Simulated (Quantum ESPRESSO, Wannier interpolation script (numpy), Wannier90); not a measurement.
# Spin Hall response of Tc, part 2 of 2

Wanted: a Wannier model of Tc with spin–orbit coupling and its spin Hall conductivity.

Quantum ESPRESSO and Wannier90; PBE, plane waves, spinors with spin–orbit coupling; Wannier interpolation.

So far. Step 2 (The state with spin–orbit coupling): The run, held to time reversal, converged; its Fermi energy lies at 22.71 eV on this program's zero.

### 7. Check of the interpolation

Level of this step: PBE plane-wave DFT on spinors with spin-orbit coupling, PseudoDojo norm-conserving fully relativistic potentials; Wannier interpolation (Wannier90).

Before any sum the model is held against the path.

Contents of w.win:

```
(the same file with)
geninterp = true
```

Command:

```bash
$ OMP_NUM_THREADS=1 postw90.x w > geninterp.out
```

The log of the run:

```text
[excerpt: banners, tables of k-points and intermediate centres left out]
                                    SYSTEM
                                    ------
                              Lattice Vectors (Ang)
                    a_1     2.740000   0.000000   0.000000
                    a_2    -1.370000   2.372910   0.000000
                    a_3     0.000000   0.000000   4.398000
                   Unit Cell Volume:      28.59479  (Ang^3)
                        Reciprocal-Space Vectors (Ang^-1)
                    b_1     2.293133   1.323941  -0.000000
                    b_2     0.000000   2.647882   0.000000
                    b_3     0.000000  -0.000000   1.428646
 *----------------------------------------------------------------------------*
 |   Site       Fractional Coordinate          Cartesian Coordinate (Ang)     |
 +----------------------------------------------------------------------------+
 | tc   1   0.33333   0.66667   0.25000   |   -0.00000   1.58194   1.09950    |
 | tc   2   0.66667   0.33333   0.75000   |    1.37000   0.79097   3.29850    |
 *----------------------------------------------------------------------------*
 *-------------------------------- POSTW90 -----------------------------------*
 |  Number of Wannier Functions               :                36             |
 |  Number of electrons per state             :                 1             |
 |  Scissor shift applied to conduction bands :             0.000             |
 |  Number of valence bands                   :       not defined             |
 |  Fermi energy (eV)                         :             0.000             |
 |  Output verbosity (1=low, 5=high)          :                 1             |
 |  Timing Level (1=low, 5=high)              :                 1             |
[... cut ...]
 *----------------------------------------------------------------------------*
 *----------------------------------------------------------------------------*
 *------------------------Generic Band Interpolation--------------------------*
 |  Compute Properties at given k-points      :                 T             |
 |  Calculate band gradients                  :                 F             |
 |  Write data into a single file             :                 T             |
 *----------------------------------------------------------------------------*
 *---------------------------------- K-MESH ----------------------------------*
 +----------------------------------------------------------------------------+
 |                    Distance to Nearest-Neighbour Shells                    |
 |                    ------------------------------------                    |
 |          Shell             Distance (Ang^-1)          Multiplicity         |
 |          -----             -----------------          ------------         |
 +----------------------------------------------------------------------------+
 | The b-vectors are chosen automatically                                     |
 | The following shells are used:                       1,  2                 |
 +----------------------------------------------------------------------------+
 |                        Shell   # Nearest-Neighbours                        |
 |                        -----   --------------------                        |
 |                          1               6                                 |
 |                          2               2                                 |
 +----------------------------------------------------------------------------+
 | Completeness relation is fully satisfied [Eq. (B1), PRB 56, 12847 (1997)]  |
 +----------------------------------------------------------------------------+
 |                  b_k Vectors (Ang^-1) and Weights (Ang^2)                  |
 |                  ----------------------------------------                  |
 |            No.         b_k(x)      b_k(y)      b_k(z)        w_b           |
 |            ---        --------------------------------     --------        |
 +----------------------------------------------------------------------------+
 |                           b_k Directions (Ang^-1)                          |
 |                           -----------------------                          |
 |            No.           x           y           z                         |
 |            ---        --------------------------------                     |
 +----------------------------------------------------------------------------+
 Reading restart information from file w.chk :
 written on   at 23:08:58 ... done
 *---------------------------------------------------------------------------*
 |                      Generic Band Interpolation routines                  |
 *---------------------------------------------------------------------------*
 |                                All done.                                  |
 *---------------------------------------------------------------------------*
 *===========================================================================*
 *===========================================================================*
 All done: postw90 exiting
```

Wannier model against the run's bands. The electronic bands at the labelled points (eV, zero at the Fermi level; # counts the bands kept):

| point | #9 | #10 | #13 | #14 | #15 | #16 | #17 | #18 |
| --- | --- | --- | --- | --- | --- | --- | --- | --- |
| Γ | -1.52 | -1.52 | -0.80 | -0.80 | -0.25 | -0.25 | -0.13 | -0.13 |
| halfway | -1.59 | -1.59 | -0.63 | -0.63 | 0.23 | 0.23 | 0.36 | 0.36 |
| M | -1.24 | -1.24 | -0.59 | -0.59 | 2.87 | 2.87 | 3.18 | 3.18 |
| halfway | -1.91 | -1.91 | -0.47 | -0.47 | 2.41 | 2.41 | 2.81 | 2.81 |
| K | -2.03 | -2.03 | -0.12 | -0.12 | 2.17 | 2.17 | 2.28 | 2.28 |
| halfway | -1.89 | -1.89 | -0.48 | -0.48 | 0.07 | 0.07 | 1.09 | 1.09 |
| Γ | -1.52 | -1.52 | -0.80 | -0.80 | -0.25 | -0.25 | -0.13 | -0.13 |
| halfway | -1.74 | -1.74 | -1.17 | -1.17 | 0.12 | 0.12 | 0.53 | 0.53 |
| A | -1.84 | -1.84 | -1.68 | -1.68 | -1.68 | -1.68 | 1.75 | 1.75 |
| halfway | -1.50 | -1.50 | -0.47 | -0.47 | -0.47 | -0.47 | 1.74 | 1.74 |
| L | 0.05 | 0.05 | 1.35 | 1.35 | 1.35 | 1.35 | 3.15 | 3.15 |

The same for DFT:

| point | #9 | #10 | #13 | #14 | #15 | #16 | #17 | #18 |
| --- | --- | --- | --- | --- | --- | --- | --- | --- |
| Γ | -1.52 | -1.52 | -0.80 | -0.80 | -0.25 | -0.25 | -0.13 | -0.13 |
| M | -1.24 | -1.24 | -0.59 | -0.59 | 2.87 | 2.87 | 3.18 | 3.18 |
| K | -2.03 | -2.03 | -0.12 | -0.12 | 2.17 | 2.17 | 2.28 | 2.28 |
| Γ | -1.52 | -1.52 | -0.80 | -0.80 | -0.25 | -0.25 | -0.13 | -0.13 |
| A | -1.84 | -1.84 | -1.67 | -1.67 | -1.67 | -1.67 | 1.75 | 1.75 |
| L | 0.05 | 0.05 | 1.34 | 1.34 | 1.34 | 1.34 | 3.12 | 3.12 |

Numbers from this step:

```
miss along the path near the Fermi energy, r.m.s.  : 0.0281 eV
miss along the path near the Fermi energy, largest : 0.2344 eV
```

### 8. Berry-phase sums

Now the model is summed over the zone. Several meshes show the convergence; the finer ones use the symmetry of the state to skip equivalent points.

A script takes Wannier90's subspace and gauge as they are, with no iterations of its own, and reads the exact spin matrices. Pairs of states closer than 0.02 eV are damped in the spin and orbital sums (the key broadening serves the optics alone). Meshes are rounded to multiples of the Wannier mesh, and the results are averaged over the point group, which imposes its zeros and equalities. The key l_leaves_out drops the listed p shells from the orbital operator. 

Contents of berry.in:

```
seed = w
model = wannier90
reduce_mesh = true
fermi_energy = 22.71373
temperature = 300
threads = 4
electrons = 14
meshes = 36 36 18  72 72 36  108 108 54
outer_window = 15.12 66.72
frozen_window = 15.12 25.71
l_leaves_out = 2 5  # p shells of the metals
broadening = 0.2
```

Command:

```bash
$ python berry.py berry.in
```

The log of the run:

```text
Wannier interpolation of Berry-phase quantities

 bands 74, functions 36, k-points 108 (6 6 3), neighbours 8
 states in the outer window: 68 to 72; frozen: 16 to 24
 subspace: Omega_I = 30.8352 A^2 [...]; least singular value of the projections 6.99e-02; [...]; share on the trial orbitals 0.9884
 total spread 52.8579 A^2
   n      centre (A)                     spread (A^2)
   1    0.0000    1.5819    1.0995     2.1559
   2    0.0000    1.5819    1.0995     2.1559
   3    0.0000    1.5819    1.0995     2.2445
   4    0.0000    1.5819    1.0995     2.2445
   5    0.0000    1.6337    1.0995     2.2490
   6    0.0000    1.6337    1.0995     2.2490
[...]
sums are averaged over 48 operations of the point group (24 with time reversal)
 Fermi level of the model for 14 electrons at 300 K: 22.6222 eV (-92 meV from the typed one)
 model ready after 10 s

 anomalous Hall conductivity at the Fermi level (S/cm)
   mesh            T = 0: yz          zx          xy    |  T: yz          zx          xy       seconds   points summed
   36   36   18          0.0         0.0         0.0  |         0.0         0.0         0.0      16.1     23328
   72   72   36          0.0         0.0         0.0  |         0.0         0.0         0.0      10.1     14364
  108  108   54          0.0         0.0         0.0  |         0.0         0.0         0.0      27.1     39960
 mesh 36 36 18: spin Hall z:xy x:yz y:zx    -145.7       2.4     -83.3; orbital    3966.8    5228.9    4128.3; Nernst   0.000   0.000   0.000
 mesh 72 72 36: spin Hall z:xy x:yz y:zx    -171.7     -14.2     -87.0; orbital    3970.5    5275.2    4080.8; Nernst   0.000   0.000   0.000
 mesh 108 108 54: spin Hall z:xy x:yz y:zx    -175.7      -4.8     -71.6; orbital    3976.0    5245.8    4074.9; Nernst   0.000   0.000   0.000
 largest part removed by the averaging on the shifted mesh 36 36 18 (noise of model and mesh): ahc 0, shc 12, ohc 150

 at the Fermi level, T = 300 K: states below 14.000, density of states 1.865 /eV a cell
[...]
plasma energies xx yy zz (eV):    7.293    7.293    8.652
[...]
spin Hall conductivity ((hbar/e) S/cm); rows current, columns field
   x         0.0        0.0        0.0
             0.0        0.0       -4.8
             0.0       71.6        0.0
   y         0.0        0.0        4.8
             0.0        0.0        0.0
           -71.6        0.0        0.0
   z         0.0     -175.7        0.0
           175.7        0.0        0.0
             0.0        0.0        0.0
 orbital (atom-centred) Hall conductivity ((hbar/e) S/cm); rows current, columns field
   x         0.0        0.0        0.0
             0.0        0.0     5245.8
             0.0    -4074.9        0.0
   y         0.0        0.0    -5245.8
             0.0        0.0        0.0
          4074.9        0.0        0.0
   z         0.0     3976.0        0.0
         -3976.0        0.0        0.0
             0.0        0.0        0.0
[...]
done after 63 s
```

Wall time 63 s (4 threads); peak memory 0.48 GiB; 4 min of CPU time.

Counting electrons on the dense mesh moves the Fermi energy by -92 meV from the typed one; the mesh and smearing of the self-consistent run and the miss of the model all enter. All sums of the script use the moved value.

The model follows the run's bands within 1.5 eV of the Fermi energy to 28 meV r.m.s. and 234 meV at worst, inside the 50 and 400 meV that were set as limits.

On the meshes from coarse to fine the spin Hall component z:xy at 300 K reads -146, -172 and -176 (hbar/e) S/cm. The last step changes it by about 2 %.

T = 300 K, mesh [108, 108, 54]. Table of spin Hall conductivity by shift of the Fermi energy, zero at the neutral filling; values in (hbar/e) S/cm:

| shift of the Fermi energy (eV) | z:xy | x:yz | y:zx |
| --- | --- | --- | --- |
| -1.50 | -772 | -925 | -1006 |
| -1.35 | -785 | -978 | -1131 |
| -1.20 | -738 | -757 | -867 |
| -1.05 | -174 | -597 | -655 |
| -0.95 | 224 | -323 | -313 |
| -0.80 | 47.4 | -398 | -494 |
| -0.65 | -157 | -318 | -348 |
| -0.50 | -89.7 | -326 | -250 |
| -0.35 | -184 | -296 | -357 |
| -0.20 | -279 | -254 | -320 |
| -0.05 | -222 | -3.2 | -53.9 |
| 0.00 | -176 | -4.8 | -71.6 |
| 0.05 | -157 | 25.1 | -91.1 |
| 0.20 | -194 | 90.5 | -17 |
| 0.35 | -164 | 114 | 102 |
| 0.50 | -122 | 153 | 248 |
| 0.65 | -145 | 45.6 | 182 |
| 0.80 | -168 | -96.5 | 36.4 |
| 0.95 | -124 | -105 | 20.2 |
| 1.05 | -82.3 | -102 | 21.4 |
| 1.20 | -7.8 | -78.1 | 28.4 |
| 1.35 | 76 | 28.4 | 50.1 |
| 1.50 | 131 | 45 | 59.6 |

### 9. Spin Hall conductivity by postw90

postw90 gives one component by its own formula, as a check of size and sign.

Contents of w.win:

```
(the same file with)
berry = true
berry_task = shc
shc_method = qiao
berry_kmesh = 24 24 12
shc_alpha = 1
shc_beta = 2
shc_gamma = 3
kubo_adpt_smr = false
kubo_smr_fixed_en_width = 0.05
fermi_energy_min = 21.7137
fermi_energy_max = 23.7137
fermi_energy_step = 0.1
```

Command:

```bash
$ OMP_NUM_THREADS=1 mpirun -n 4 postw90.x w > shc.out
```

The log of the run:

```text
[excerpt: banners, tables of k-points and intermediate centres left out]
                                    SYSTEM
                                    ------
                              Lattice Vectors (Ang)
                    a_1     2.740000   0.000000   0.000000
                    a_2    -1.370000   2.372910   0.000000
                    a_3     0.000000   0.000000   4.398000
                   Unit Cell Volume:      28.59479  (Ang^3)
                        Reciprocal-Space Vectors (Ang^-1)
                    b_1     2.293133   1.323941  -0.000000
                    b_2     0.000000   2.647882   0.000000
                    b_3     0.000000  -0.000000   1.428646
 *----------------------------------------------------------------------------*
 |   Site       Fractional Coordinate          Cartesian Coordinate (Ang)     |
 +----------------------------------------------------------------------------+
 | tc   1   0.33333   0.66667   0.25000   |   -0.00000   1.58194   1.09950    |
 | tc   2   0.66667   0.33333   0.75000   |    1.37000   0.79097   3.29850    |
 *----------------------------------------------------------------------------*
 *-------------------------------- POSTW90 -----------------------------------*
 |  Number of Wannier Functions               :                36             |
 |  Number of electrons per state             :                 1             |
 |  Scissor shift applied to conduction bands :             0.000             |
 |  Number of valence bands                   :       not defined             |
 |  Fermi energy     :      21 steps from   21.714 to   23.714 eV             |
 |  Output verbosity (1=low, 5=high)          :                 1             |
 |  Timing Level (1=low, 5=high)              :                 1             |
[... cut ...]
 +----------------------------------------------------------------------------+
 | Completeness relation is fully satisfied [Eq. (B1), PRB 56, 12847 (1997)]  |
 +----------------------------------------------------------------------------+
 |                  b_k Vectors (Ang^-1) and Weights (Ang^2)                  |
 |                  ----------------------------------------                  |
 |            No.         b_k(x)      b_k(y)      b_k(z)        w_b           |
 |            ---        --------------------------------     --------        |
 +----------------------------------------------------------------------------+
 |                           b_k Directions (Ang^-1)                          |
 |                           -----------------------                          |
 |            No.           x           y           z                         |
 |            ---        --------------------------------                     |
 +----------------------------------------------------------------------------+
 Reading restart information from file w.chk :
 written on   at 23:08:58 ... done
 Reading overlaps from w.mmn in get_AA_R
 Reading spin matrices from w.spn in get_SS_R : Created
 Reading spin matrices from w.spn in get_SHC_R : Created
 Reading overlaps from w.mmn in get_SHC_R
 Properties calculated in module  b e r r y
   * Spin Hall Conductivity
     Qiao's SHC (Phys.Rev.B 98.214402)
     Fermi energy scan
 Calculation started
   k-points       wall      diff
 Interpolation grid: 24 24 12
 Using fixed smearing
       fixed smearing width    0.050 eV
 Output data files related to Spin Hall conductivity:
   * w-shc-fermiscan.dat
 All done: postw90 exiting
```

T = 0 K, mesh [24, 24, 12]. Spin Hall conductivity, z:xy against shift of the Fermi energy, zero at the Fermi energy typed for the model:

| shift of the Fermi energy (eV) | spin Hall conductivity, z:xy ((hbar/e) S/cm) |
| --- | --- |
| -1.000 | 92.3 |
| -0.900 | 186 |
| -0.800 | -211 |
| -0.700 | -248 |
| -0.600 | -13.2 |
| -0.500 | -80.5 |
| -0.400 | -191 |
| -0.300 | -251 |
| -0.200 | -230 |
| -0.100 | -79.6 |
| 0.000 | -278 |
| 0.100 | -259 |
| 0.200 | -262 |
| 0.300 | -51.5 |
| 0.400 | -142 |
| 0.500 | -13.9 |
| 0.600 | 6.9 |
| 0.700 | -400 |
| 0.800 | -100 |
| 0.900 | -63 |
| 1.000 | 20.4 |

The scan is centred on the Fermi energy typed for the model. At zero temperature and on this coarse mesh it is a rough check: at zero shift it gives -278, and the dense sum at 300 K gave -176 for this component, at a Fermi energy moved by -92 meV. The two also damp close pairs of states differently (0.05 and 0.02 eV), which matters where spin–orbit splittings are that small.

### 10. By hand

The volume an atom is 14.30 Å³, and its cube root, d = 2.43 Å, serves as a length scale. One conductance quantum over that length gives (e²/h)/d = 3.874×10⁻⁵ S / 2.43×10⁻⁸ cm = 1594 S/cm. The computed -176 (ħ/e) × S/cm is -0.11 of that. For a sample with a resistivity of 50 μΩ cm (σ = 2×10⁴ S/cm, a value assumed for the example) the spin Hall angle, θ = (2e/ħ) σ_s/σ, would be 2 × -176/20000 = -1.8 %; authors who leave out the factor 2 quote half of that.

### 11. Summary of results

- spin Hall conductivity z:xy (spin:current,field) at 300 K: -176 (hbar/e) S/cm
- Wannier functions: 36, miss along the path 28 meV r.m.s. near the Fermi energy

**Reading.** The spin Hall conductivity z:xy is -176 (hbar/e) S/cm. Within ±1.0 eV this spin Hall component is largest in size, about -287, with the Fermi energy shifted by -0.15 eV, and it changes sign in that range; away from zero shift the mesh wasn't checked. Along the transition series the intrinsic spin Hall conductivity tends to be negative up to about seven s and d electrons an atom and positive beyond, following the sign of L·S. This crystal has 7, near the change of sign. Only the intrinsic part is computed; wherever there are carriers, scattering adds side-jump and skew parts of either sign.

[Logs and program files are shortened in this print: banners, set-up blocks, solver, clock and traceback lines can be left out without a mark of their own.]

[Logs are printed without paths, hosts, clocks, repeated set-up lines and the standing remarks that a program may print on its own settings, such as how far it seeks lower states.]

[Hosts, paths, dates, database ids (printed as entryN), source tags and the programs' standing remarks are cut or masked in the printed files.]

[Where a cell is said to come from a database of computed structures, the database is the Materials Project.]

[Lattice constants of own cells that a recipe calls measured were typed without a cited source.]

[This study's Quantum ESPRESSO runs used version 7.5.]
